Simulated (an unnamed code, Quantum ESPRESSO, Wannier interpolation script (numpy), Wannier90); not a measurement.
# ZrC: spin Hall conductivity from Wannier functions, part 2 of 3

Wanted: a Wannier model of ZrC with spin–orbit coupling and its spin Hall conductivity.

Quantum ESPRESSO and Wannier90; PBE, plane waves, spinors with spin–orbit coupling; Wannier interpolation.

So far. Step 2 (Self-consistent run): The run, held to time reversal, converged; its Fermi energy lies at 14.62 eV on this program's zero.

The database entry behind the starting cell differs from later determinations by our own check (an axis about 0.7 % long against later determinations), so it need not match the best structure at ambient conditions.

### Step 7. Check of the interpolation

Level of this step: PBE plane-wave DFT on spinors with spin-orbit coupling, PseudoDojo norm-conserving fully relativistic potentials; Wannier interpolation (Wannier90).

Before any sum the model is held against the path.

w.win reads:

```
(the same file with)
geninterp = true
```

On the command line:

```
OMP_NUM_THREADS=1 postw90.x w > geninterp.out
```

Log:

```text
[excerpt: banners, tables of k-points and intermediate centres left out]
                                    SYSTEM
                                    ------
                              Lattice Vectors (Ang)
                    a_1     0.000000   2.365000   2.365000
                    a_2     2.365000   0.000000   2.365000
                    a_3     2.365000   2.365000   0.000000
                   Unit Cell Volume:      26.45595  (Ang^3)
                        Reciprocal-Space Vectors (Ang^-1)
                    b_1    -1.328369   1.328369   1.328369
                    b_2     1.328369  -1.328369   1.328369
                    b_3     1.328369   1.328369  -1.328369
 *----------------------------------------------------------------------------*
 |   Site       Fractional Coordinate          Cartesian Coordinate (Ang)     |
 +----------------------------------------------------------------------------+
 | zr   1   0.50000   0.50000   0.50000   |    2.36500   2.36500   2.36500    |
 | c    1   0.00000   0.00000   0.00000   |    0.00000   0.00000   0.00000    |
 *----------------------------------------------------------------------------*
 *-------------------------------- POSTW90 -----------------------------------*
 |  Number of Wannier Functions               :                26             |
 |  Number of electrons per state             :                 1             |
 |  Scissor shift applied to conduction bands :             0.000             |
 |  Number of valence bands                   :       not defined             |
 |  Fermi energy (eV)                         :             0.000             |
 |  Output verbosity (1=low, 5=high)          :                 1             |
 |  Timing Level (1=low, 5=high)              :                 1             |
[... cut ...]
 |  Global interpolation k-points defined     :                 F             |
 *----------------------------------------------------------------------------*
 *----------------------------------------------------------------------------*
 *------------------------Generic Band Interpolation--------------------------*
 |  Compute Properties at given k-points      :                 T             |
 |  Calculate band gradients                  :                 F             |
 |  Write data into a single file             :                 T             |
 *----------------------------------------------------------------------------*
 *---------------------------------- K-MESH ----------------------------------*
 +----------------------------------------------------------------------------+
 |                    Distance to Nearest-Neighbour Shells                    |
 |                    ------------------------------------                    |
 |          Shell             Distance (Ang^-1)          Multiplicity         |
 |          -----             -----------------          ------------         |
 +----------------------------------------------------------------------------+
 | The b-vectors are chosen automatically                                     |
 | The following shells are used:                       1                     |
 +----------------------------------------------------------------------------+
 |                        Shell   # Nearest-Neighbours                        |
 |                        -----   --------------------                        |
 |                          1               8                                 |
 +----------------------------------------------------------------------------+
 | Completeness relation is fully satisfied [Eq. (B1), PRB 56, 12847 (1997)]  |
 +----------------------------------------------------------------------------+
 |                  b_k Vectors (Ang^-1) and Weights (Ang^2)                  |
 |                  ----------------------------------------                  |
 |            No.         b_k(x)      b_k(y)      b_k(z)        w_b           |
 |            ---        --------------------------------     --------        |
 +----------------------------------------------------------------------------+
 |                           b_k Directions (Ang^-1)                          |
 |                           -----------------------                          |
 |            No.           x           y           z                         |
 |            ---        --------------------------------                     |
 +----------------------------------------------------------------------------+
 Reading restart information from file w.chk :
 written on   at 20:35:13 ... done
 *---------------------------------------------------------------------------*
 |                      Generic Band Interpolation routines                  |
 *---------------------------------------------------------------------------*
 |                                All done.                                  |
 *---------------------------------------------------------------------------*
 *===========================================================================*
 *===========================================================================*
 All done: postw90 exiting
```

Wannier model against the run's bands. Electronic bands along the path, in eV, zero at the Fermi level; # counts the bands kept:

```
  point     #1     #2     #3     #4     #5     #6     #7     #8
      Γ   0.94   0.94   1.00   1.00   1.00   1.00   1.10   1.10
halfway  -3.16  -3.16  -0.51  -0.51  -0.37  -0.37  -0.29  -0.29
      X  -2.04  -2.04  -1.70  -1.70   0.04   0.04   0.16   0.16
halfway  -2.15  -2.15  -2.03  -2.03  -0.51  -0.51   0.42   0.42
      U  -2.98  -2.98  -2.25  -2.25  -1.50  -1.50   1.58   1.58
halfway  -3.25  -3.25  -2.31  -2.31  -2.06  -2.06   3.31   3.31
      K  -2.98  -2.98  -2.25  -2.25  -1.50  -1.50   1.58   1.58
halfway  -3.31  -3.31  -2.20  -2.20  -1.72  -1.72   2.32   2.32
      Γ   0.94   0.94   1.00   1.00   1.00   1.00   1.10   1.10
halfway  -2.67  -2.67  -1.68  -1.68  -1.66  -1.66   2.59   2.59
      L  -5.16  -5.16  -2.85  -2.85  -2.83  -2.83   4.58   4.58
```

The same for DFT:

```
point     #1     #2     #3     #4     #5     #6    #7    #8
    Γ   0.94   0.94   1.00   1.00   1.00   1.00  1.10  1.10
    X  -2.06  -2.06  -1.66  -1.66   0.03   0.03  0.14  0.14
    U  -2.97  -2.97  -2.25  -2.25  -1.50  -1.50  1.53  1.53
    K  -2.97  -2.97  -2.25  -2.25  -1.50  -1.50  1.53  1.53
    Γ   0.94   0.94   1.00   1.00   1.00   1.00  1.10  1.10
    L  -5.18  -5.18  -2.84  -2.84  -2.82  -2.82  4.43  4.43
```

Numbers from this step:

| Quantity | Value |
| --- | --- |
| miss along the path near the Fermi energy, r.m.s. | 0.0164 eV |
| miss along the path near the Fermi energy, largest | 0.0755 eV |

### Step 8. Interpolation on dense meshes

The spin Berry curvature peaks sharply where spin–orbit coupling splits states near the Fermi energy, so the sum is repeated on finer meshes, and a temperature smooths the occupation step.

A script takes Wannier90's subspace and gauge as they are, with no iterations of its own, and reads the exact spin matrices. Pairs of states closer than 0.02 eV are damped in the spin and orbital sums (the key broadening serves the optics alone). Meshes are rounded to multiples of the Wannier mesh, and the results are averaged over the point group, which imposes its zeros and equalities. 

berry.in reads:

```
seed = w
model = wannier90
reduce_mesh = true
fermi_energy = 14.62459
temperature = 300
threads = 2
electrons = 8
meshes = 30 30 30  60 60 60  90 90 90
outer_window = 3.22 52.64
frozen_window = 3.22 17.62
broadening = 0.05
```

On the command line:

```
python berry.py berry.in
```

Log:

```text
Wannier interpolation of Berry-phase quantities

 bands 54, functions 26, k-points 125 (5 5 5), neighbours 8
 states in the outer window: 46 to 52; frozen: 8 to 18
 subspace: Omega_I = 22.0792 A^2 [...]; least singular value of the projections 3.35e-02; [...]; share on the trial orbitals 0.9665
 total spread 38.6457 A^2
   n      centre (A)                     spread (A^2)
   1    2.3650    2.3650    2.3650     2.4085
   2    2.3650    2.3650    2.3650     2.4085
   3    2.3650    2.3650    2.3650     2.5683
   4    2.3650    2.3650    2.3650     2.5683
   5    2.3650    2.3650    2.3650     2.5684
   6    2.3650    2.3650    2.3650     2.5684
[...]
sums are averaged over 96 operations of the point group (48 with time reversal)
 Fermi level of the model for 8 electrons at 300 K: 14.6921 eV (+67 meV from the typed one)
 model ready after 4 s

 anomalous Hall conductivity at the Fermi level (S/cm)
   mesh            T = 0: yz          zx          xy    |  T: yz          zx          xy       seconds   points summed
   30   30   30          0.0         0.0         0.0  |         0.0         0.0         0.0      15.6     27000
   60   60   60          0.0         0.0         0.0  |         0.0         0.0         0.0       5.4      9000
   90   90   90          0.0         0.0         0.0  |         0.0         0.0         0.0      14.3     24375
 mesh 30 30 30: spin Hall z:xy x:yz y:zx    -365.1    -365.1    -365.1; orbital     493.0     493.0     493.0; Nernst   0.000   0.000   0.000
 mesh 60 60 60: spin Hall z:xy x:yz y:zx    -365.2    -365.2    -365.2; orbital     490.4     490.4     490.4; Nernst   0.000   0.000   0.000
 mesh 90 90 90: spin Hall z:xy x:yz y:zx    -365.9    -365.9    -365.9; orbital     491.1     491.1     491.1; Nernst   0.000   0.000   0.000
 largest part removed by the averaging on the shifted mesh 30 30 30 (noise of model and mesh): ahc 0, shc 3, ohc 42

 at the Fermi level, T = 300 K: states below 8.000, density of states 0.271 /eV a cell
[...]
plasma energies xx yy zz (eV):    3.115    3.115    3.115
[...]
spin Hall conductivity ((hbar/e) S/cm); rows current, columns field
   x         0.0        0.0        0.0
             0.0        0.0     -365.9
             0.0      365.9        0.0
   y         0.0        0.0      365.9
             0.0        0.0        0.0
          -365.9        0.0        0.0
   z         0.0     -365.9        0.0
           365.9        0.0        0.0
             0.0        0.0        0.0
 orbital (atom-centred) Hall conductivity ((hbar/e) S/cm); rows current, columns field
   x         0.0        0.0        0.0
             0.0        0.0      491.1
             0.0     -491.1        0.0
   y         0.0        0.0     -491.1
             0.0        0.0        0.0
           491.1        0.0        0.0
   z         0.0      491.1        0.0
          -491.1        0.0        0.0
             0.0        0.0        0.0
[...]
done after 40 s
```

The job ended after 40 s (2 threads; peak memory 0.34 GiB; 78 s of CPU time).

Counting electrons on the dense mesh moves the Fermi energy by +67 meV from the typed one; the mesh and smearing of the self-consistent run and the miss of the model all enter. All sums of the script use the moved value.

The model follows the run's bands within 1.5 eV of the Fermi energy to 16 meV r.m.s. and 76 meV at worst, inside the 50 and 400 meV that were set as limits.

On the meshes from coarse to fine the spin Hall component z:xy at 300 K reads -365, -365 and -366 (hbar/e) S/cm. The last step changes it by under 1 %, so at the Fermi energy the sum has settled for this model.

T = 300 K, mesh [90, 90, 90]. The spin Hall conductivity, z:xy = x:yz = y:zx by shift of the Fermi energy, zero at the neutral filling:

```
shift of the Fermi energy (eV)  spin Hall conductivity, z:xy = x:yz = y:zx ((hbar/e) S/cm)
                         -1.50                                                          19
                         -1.40                                                        18.4
                         -1.30                                                        15.5
                         -1.20                                                          14
                         -1.10                                                           7
                         -1.00                                                           1
                         -0.90                                                       -10.8
                         -0.80                                                       -23.1
                         -0.65                                                       -55.8
                         -0.55                                                        -105
                         -0.45                                                        -252
                         -0.35                                                        -513
                         -0.25                                                        -469
                         -0.15                                                        -436
                         -0.05                                                        -411
                          0.00                                                        -366
                          0.05                                                        -293
                          0.15                                                        -144
                          0.25                                                       -88.5
                          0.35                                                       -65.8
                          0.45                                                       -50.7
                          0.55                                                       -38.3
                          0.65                                                         -31
                          0.80                                                         -33
                          0.90                                                       -38.2
                          1.00                                                       -33.9
                          1.10                                                        -5.1
                          1.20                                                        17.4
                          1.30                                                           2
                          1.40                                                       -10.1
                          1.50                                                       -24.1
```

[end of part 2 of 3]

[Logs and program files are shortened in this print: banners, set-up blocks, solver, clock and traceback lines can be left out without a mark of their own.]

[Logs are printed without paths, hosts, clocks, repeated set-up lines and the standing remarks that a program may print on its own settings, such as how far it seeks lower states.]

[Hosts, paths, dates, database ids (printed as entryN), source tags and the programs' standing remarks are cut or masked in the printed files.]

[Where a cell is said to come from a database of computed structures, the database is the Materials Project.]

[Lattice constants of own cells that a recipe calls measured were typed without a cited source.]

[This study's Quantum ESPRESSO runs used version 7.5.]
